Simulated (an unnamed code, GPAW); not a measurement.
# Accuracy in the optics of Te2Au (model structure)

Settings are changed, step by step, from a base run on Te2Au (model structure). The structure is a model built here, which may or may not match a known phase. The cell is first relaxed with the unnamed code.

Calculated with GPAW 26.7.0; DFT, RPBE, plane-wave PAW (GPAW data sets), scalar-relativistic, RPA, optical limit.

**1. The structure**

The cell holds 3 atoms: 1 Au and 2 Te. Cell: a = 4.029 Å, b = 4.029 Å, c = 29.452 Å, α = 90.0°, β = 90.0°, γ = 120.0°. All Cu replaced by Au in a single layer of CuTe2. Vacuum lies along c. The height across the vacuum is the one that the program set for its solve, not the one typed.

**2. Relaxation**

Spectra hang on bond lengths, so the cell is first brought to its minimum.

This step: DFT, RPBE, plane-wave PAW, default files, scalar-relativistic, relaxation (unnamed code).

File input.yaml:

```yaml
crystal:
  lattice:
    - [4.0289933218, -5.8e-09, 0.0]
    - [-2.0144966559, 3.4892105713, 0.0]
    - [0.0, 0.0, 18.80137637]
  atoms:
    - { symbol: Au, position: [0.3333333333, 0.6666666667, 0.5] }
    - { symbol: Te, position: [0.0, 0.0, 0.57515659] }
    - { symbol: Te, position: [0.6666666667, 0.3333333333, 0.42484341] }
  periodic: [true, true, false]
kpoints:
  mp_grid: { grid: [7, 7, 1] }
scf:
  occupations: { method: fermi_dirac, width: 0.05 }
hamiltonian:
  xc: rpbe
output:
  forces: true
  stress: true
relax:
  f_tol: 0.02
  max_steps: 50
  cell: {}
```

The run is started by

```
$ dft run input.yaml --threads 1 --pin off --max-ram 4096MiB --backend cpu --events-out ev --progress --plain --runs-dir out
```

Numbers of over 12 decimals in the logs are rounded to 6 here.

Output:

```text
[...]
F+E_penalty+E_count = -27140.81357314 eV   max|allowed force component| = 4.072e-3 eV/Å   (the final SCF, on the basis selected at the relaxed cell)
  cell:  # Å, volume = 422.7179 Å³
    - [4.071001, -5.8470857978710805e-9, 0]
    - [-2.035500, 3.525590, 0]
    - [0, 0, 29.452189]
  atoms:
    - { symbol: Au, position: [0.333333, 0.666667, 0.319185] }
    - { symbol: Te, position: [0, -2.3149582571387085e-18, 0.372103] }
    - { symbol: Te, position: [0.666667, 0.333333, 0.266267] }
[key lines of the parts left out:]
SCF converged after 7 iterations
Free energy (F): -27140.813573 eV
Fermi energy:    -4.566551 eV
P = ½ c Tr σ = 0.0387 N/m
```

The job ended after 28 s (1 thread of Arm Neoverse V2, shared host; peak memory 0.57 GiB).

With the open boundary the program solves in a cell lengthened to 29.5 Å along the normal; volumes below are of that cell.

Step by step:

```tsv
step	energy less that of the first step (eV)	largest force component (eV/Å)	volume (Å³)
1	0.0000	1.4448	414.04
2	-0.2232	0.2859	420.52
3	-0.2356	0.0552	421.87
4	-0.2360	0.0041	422.72
5*	-0.2364	0.0041	422.72
```

Relaxation steps marked * repeat the geometry before them on a plane-wave basis chosen anew for their cell, so energy and pressure can jump there.

Forces are held to the 12 operations that the run works with; a distortion that breaks them can't arise in this run.

```tsv
cell as run	before	after	change
a (Å)	4.029	4.071	+1.0 %
b (Å)	4.029	4.071	+1.0 %
```

The atoms that moved most (Å, along periodic axes as changes of fractional coordinates times the final cell, across vacuum about the mean position):

```tsv
atom	dx	dy	dz	length
Te3	0.000	0.000	-0.146	0.146
Te2	0.000	0.000	0.146	0.146
```

The relaxed structure:

```xyz
3
Lattice="4.0710 0.0000 0.0000 -2.0355 3.5256 0.0000 0.0000 0.0000 29.4522" Properties=species:S:1:pos:R:3
Au    0.0000    2.3504    9.4007
Te    0.0000    0.0000   10.9592
Te    2.0355    1.1752    7.8421
```

The relaxation ends with a largest force component of 0.0041 eV/Å.

**3. Ground state**

First the ground state: is it a metal or has it a gap?

This step: DFT, RPBE, plane-wave PAW (GPAW data sets), scalar-relativistic, ground state (GPAW 26.7.0).

The cell differs from the one that the last finished run ended in (c 29.452 → 18.801 Å).

File gs.py:

```python
from ase import Atoms
from ase.dft.bandgap import bandgap
from gpaw import GPAW, PW, FermiDirac

atoms = Atoms(['Au', 'Te', 'Te'],
              cell=[[4.071000784125, -0.000000005816, 0.000000000000],
                    [-2.035500387026, 3.525590100786, 0.000000000000],
                    [0.000000000000, 0.000000000000, 18.801376370000]],
              scaled_positions=[[0.333333333333, 0.666666666667, 0.500000000000],
                                [0.000000000000, 1.000000000000, 0.582895868300],
                                [0.666666666667, 0.333333333333, 0.417104131700]],
              pbc=[True, True, False])
atoms.calc = GPAW(mode=PW(500), xc='RPBE', kpts={'size': (6, 6, 1), 'gamma': True},
                  occupations=FermiDirac(0.05), maxiter=150, txt='gs.txt')
print('energy (eV)', atoms.get_potential_energy())
print('Fermi level (eV)', atoms.calc.get_fermi_level())
print('valence electrons', atoms.calc.get_number_of_electrons())
print('gap (eV)', bandgap(atoms.calc, output=None)[0])
print('direct gap (eV)', bandgap(atoms.calc, direct=True, output=None)[0])
atoms.calc.write('gs.gpw')
```

The run is started by

```
$ OMP_NUM_THREADS=1 python gs.py
```

Output:

```text
__  _  _
 | _ |_)|_||  |
 |__||  | ||/\| - 26.7.0

Versions:
  Python: 3.12.14
  ASE:    3.29.0
  Numpy:  2.5.5
  Scipy:  1.18.1
  Libxc:  7.0.0

Input parameters:
  mode=PW(ecut=500.0),
  kpts=MonkhorstPack(size=(6, 6, 1), gamma=True),
  maxiter=150,
  occupations=Occupations(name='fermi-dirac', width=0.05, fixmagmom=False),
  xc=XC(name='RPBE')

Diagonalizing LCAO Hamiltonian
Converting LCAO to pw mode

         Te

[...]
|          0 |       -13.400 |     2.000 |
|        ... |               |           |
|          3 |        -6.686 |     2.000 |
|          4 |        -6.649 |     2.000 |
[...]
|         15 |         3.197 |     0.000 |
|         16 |         3.344 |     0.000 |

No gap
No difference between direct/indirect transitions
vacuum-level: 3.510  # V

--- standard output ---
energy (eV) -7.905966
Fermi level (eV) -1.047572
valence electrons 23.0
gap (eV) 0.0
direct gap (eV) 0.0
[key lines of the parts left out:]
Converged in 10 steps
Free energy:      -7.933308
dipole moment: (-25.213519, 14.556887, -0.000582)  # |e|*Ang
```

Numbers from this step:

| Item | Value |
| --- | --- |
| energy | -7.906 eV |
| Fermi energy | -1.048 eV |
| electrons | 23 |

There are states at the Fermi level within the smearing, so the occupations stay smeared and the carriers get a Drude term.

**4. Bands for the response**

The response needs many more empty bands than the density does.

This step: DFT, RPBE, plane-wave PAW (GPAW data sets), scalar-relativistic, bands at fixed density (GPAW 26.7.0).

File nscf.py:

```python
from ase.dft.bandgap import bandgap
from gpaw import GPAW, FermiDirac

calc = GPAW('gs.gpw').fixed_density(kpts={'size': (24, 24, 1), 'gamma': True}, nbands=60, convergence={'bands': 54},
                                    occupations=FermiDirac(0.05), txt='nscf.txt')
print('gap (eV)', bandgap(calc, output=None)[0])
print('direct gap (eV)', bandgap(calc, direct=True, output=None)[0])
print('top band over the Fermi level (eV)', min(calc.get_eigenvalues(kpt=k)[53] for k in range(len(calc.get_ibz_k_points()))) - calc.get_fermi_level())
calc.write('full.gpw', mode='all')
```

The run is started by

```
$ OMP_NUM_THREADS=1 python nscf.py
```

Output:

```text
Diagonalizing LCAO Hamiltonian
Converting LCAO to pw mode
convergence criteria:
- Maximum integral of absolute [eigenst]ate change: 4e-08 eV^2 / valence electron
maximum number of iterations: 150

SCF iterations
|iter     |      energy | eigst |  dens |
|iter:   1||             | +3.66 |       |
|iter:   2||             | +2.24 |       |
|iter:   3||             | +1.29 |       |
[...]
|iter:  14||             | -6.59 |       |
|iter:  15||             | -7.08 |       |
|iter:  16||             | -7.51c|       |
SCF steps: 16
  __  _  _
 | _ |_)|_||  |
 |__||  | ||/\| - 26.7.0

Versions:
  Python: 3.12.14
  ASE:    3.29.0
  Numpy:  2.5.5
  Scipy:  1.18.1
  Libxc:  7.0.0

Input parameters:
  mode=PW(ecut=500.0),
  convergence={'bands': 54},
  gpts=array([21, 21, 98]),
  kpts=MonkhorstPack(size=(24, 24, 1), gamma=True),
  maxiter=150,
  nbands=60,
  occupations=Occupations(name='fermi-dirac', width=0.05, fixmagmom=False),
  parallel={},
  xc=XC(name='RPBE')

--- standard output ---
gap (eV) 0.0
direct gap (eV) 0.0
top band over the Fermi level (eV) 17.173707
```

**5. Dielectric function, RPA**

Local fields let the induced charge screen the field inside the cell, which as a rule lowers ε, most along directions where the density is uneven.

This step: DFT, RPBE, plane-wave PAW (GPAW data sets), scalar-relativistic, RPA, optical limit (GPAW 26.7.0).

File df.py:

```python
from gpaw.response.df import DielectricFunction

df = DielectricFunction('full.gpw', frequencies={'type': 'nonlinear', 'domega0': 0.03, 'omega2': 8},
                        ecut=80,
                        eta=0.1,
                        nbands=54,
                        truncation='2D',
                        rate=0.03,
                        txt='df.txt')
for direction in ['x', 'z']:
    df.get_polarizability(xc='RPA', direction=direction, filename=f'df_{direction}.csv')
```

The run is started by

```
$ OMP_NUM_THREADS=1 python df.py
```

Output:

```text
Using integrator: PointIntegrator
NonLinearFrequencyDescriptor(from 0.000 to 31.481 eV, 400 points)
Nonperiodic BCs:  [False False  True]
Using integrator: PointIntegrator
NonLinearFrequencyDescriptor(from 0.000 to 31.481 eV, 400 points)
Nonperiodic BCs:  [False False  True]
Using integrator: PointIntegrator

Calculating chi0 body with:
    Ground state adapter containing:
    Number of spins: 1
    Number of kpoints: 576
    Number of irreducible kpoints: 61
    Number of completely occupied states: 9
    Number of partially occupied states: 13

[...]
Integral kind: spectral function wings

Calculating drude chi0 with:
    Number of frequency points:400
    Plasma frequency decay rate: 0.03 eV

    Ground state adapter containing:
    Number of spins: 1
    Number of kpoints: 576
    Number of irreducible kpoints: 61
    Number of completely occupied states: 9
    Number of partially occupied states: 13

Symmetries of q_c:
    Direct symmetries (Uq -> q): 6
    Indirect symmetries (TUq -> q): 6
In total 12 allowed symmetries.

61 groups of equivalent kpoints. 89.409722% reduction.

Integral kind: intraband
Plasma frequency:
[[2.57-0.j 0.  -0.j 0.  -0.j]
 [0.  -0.j 2.57-0.j 0.  +0.j]
 [0.  -0.j 0.  +0.j 0.07+0.j]]
```

Read-outs, printed or worked out from the files:

```
strongest absorbance peak : 4.257 eV
peak absorbance           : 14.17 %
```

The absorbance of the free sheet, E ∥ x has structure finer than the step of the table below, so its rows give means over 0.5 eV, whole bins alone (the curve runs from 0.305 to 17.2 eV). Peaks (eV: height): 0.49: 8.45, 1.01: 9.13, 2.74: 7.38, 4.24: 14.2, 8.64: 6.73.

The absorbance of the free sheet, E ∥ x by photon energy; means over each step:

photon energy (eV), absorbance of the free sheet, E ∥ x (%) and a bar from the least value:
```
      1.0        7.9 ################
      1.5        5.7 ########
      2.0        5.5 ########
      2.5        6.2 ##########
      3.0        5.2 #######
      3.5        5.1 ######
      4.0       10.3 ########################
      4.5       12.3 ##############################
      5.0       10.1 #######################
      5.5        9.6 #####################
      6.0        7.0 ############
      6.5        4.9 ######
      7.0        4.4 ####
      7.5        4.5 ####
      8.0        5.2 #######
      8.5        6.2 ##########
      9.0        5.7 ########
      9.5        6.2 ##########
     10.0        6.0 #########
     10.5        5.2 #######
     11.0        5.1 ######
     11.5        5.4 #######
     12.0        5.3 #######
     12.5        5.7 ########
     13.0        4.8 #####
     13.5        4.5 ####
     14.0        4.2 ###
     14.5        4.0 ###
     15.0        3.7 ##
     15.5        3.3 
     16.0        3.5 #
     16.5        3.2
```

**6. Carrier damping, 0.01 eV**

The carriers' scattering rate is a typed number in the Drude term.

Edit df.py of step 5 so:

```diff
@@ -7,5 +7,5 @@
                         truncation='2D',
-                        rate=0.03,
+                        rate=0.01,
                         txt='df.txt')
-for direction in ['x', 'z']:
+for direction in ['x']:
     df.get_polarizability(xc='RPA', direction=direction, filename=f'df_{direction}.csv')
```

The run is started by

```
$ OMP_NUM_THREADS=1 python df.py
```

Output:

```text
Using integrator: PointIntegrator
NonLinearFrequencyDescriptor(from 0.000 to 31.481 eV, 400 points)
Nonperiodic BCs:  [False False  True]
Using integrator: PointIntegrator
NonLinearFrequencyDescriptor(from 0.000 to 31.481 eV, 400 points)
Nonperiodic BCs:  [False False  True]
Using integrator: PointIntegrator

Calculating chi0 body with:
    Ground state adapter containing:
    Number of spins: 1
    Number of kpoints: 576
    Number of irreducible kpoints: 61
    Number of completely occupied states: 9
    Number of partially occupied states: 13

[...]
Integral kind: spectral function wings

Calculating drude chi0 with:
    Number of frequency points:400
    Plasma frequency decay rate: 0.01 eV

    Ground state adapter containing:
    Number of spins: 1
    Number of kpoints: 576
    Number of irreducible kpoints: 61
    Number of completely occupied states: 9
    Number of partially occupied states: 13

Symmetries of q_c:
    Direct symmetries (Uq -> q): 6
    Indirect symmetries (TUq -> q): 6
In total 12 allowed symmetries.

61 groups of equivalent kpoints. 89.409722% reduction.

Integral kind: intraband
Plasma frequency:
[[2.57-0.j 0.  -0.j 0.  -0.j]
 [0.  -0.j 2.57-0.j 0.  +0.j]
 [0.  -0.j 0.  +0.j 0.07+0.j]]
```

This step gave:

```
peak absorbance : 14.16 %
```

The absorbance of the free sheet has structure finer than the step of the table below, so its rows give means over 0.5 eV, whole bins alone (the curve runs from 0.305 to 17.2 eV). Peaks (eV: height): base run 0.49: 8.45, 1.01: 9.13, 2.74: 7.38, 4.24: 14.2, 8.64: 6.73; carrier damping, 0.01 eV 1.01: 8.92, 2.74: 7.35, 4.24: 14.1, 8.64: 6.73.

The runs together. The absorbance of the free sheet by photon energy; means over each step:

```tsv
photon energy (eV)	base run (%)	carrier damping, 0.01 eV (%)
1.0	7.93	7.70
1.5	5.67	5.57
2.0	5.51	5.45
2.5	6.19	6.15
3.0	5.20	5.17
3.5	5.10	5.08
4.0	10.3	10.3
4.5	12.3	12.3
5.0	10.1	10.1
5.5	9.58	9.57
6.0	7.00	6.99
6.5	4.93	4.92
7.0	4.38	4.38
7.5	4.45	4.45
8.0	5.22	5.22
8.5	6.24	6.23
9.0	5.74	5.73
9.5	6.19	6.19
10.0	6.04	6.04
10.5	5.24	5.24
11.0	5.06	5.06
11.5	5.37	5.36
12.0	5.26	5.25
12.5	5.69	5.69
13.0	4.77	4.77
13.5	4.48	4.48
14.0	4.24	4.24
14.5	4.01	4.01
15.0	3.70	3.70
15.5	3.26	3.26
16.0	3.51	3.51
16.5	3.22	3.22
```

The strongest peak stays at 4.26 eV.

(Continued in part 2 of 2.)

[Machine, clock and banner lines and Python warnings are left out of the logs.]

[Logs are printed without paths, hosts, clocks, repeated set-up lines and the standing remarks that a program may print on its own settings, such as how far it seeks lower states.]

[Hosts, paths, dates, database ids (printed as entryN), source tags and the programs' standing remarks are cut or masked in the printed files.]
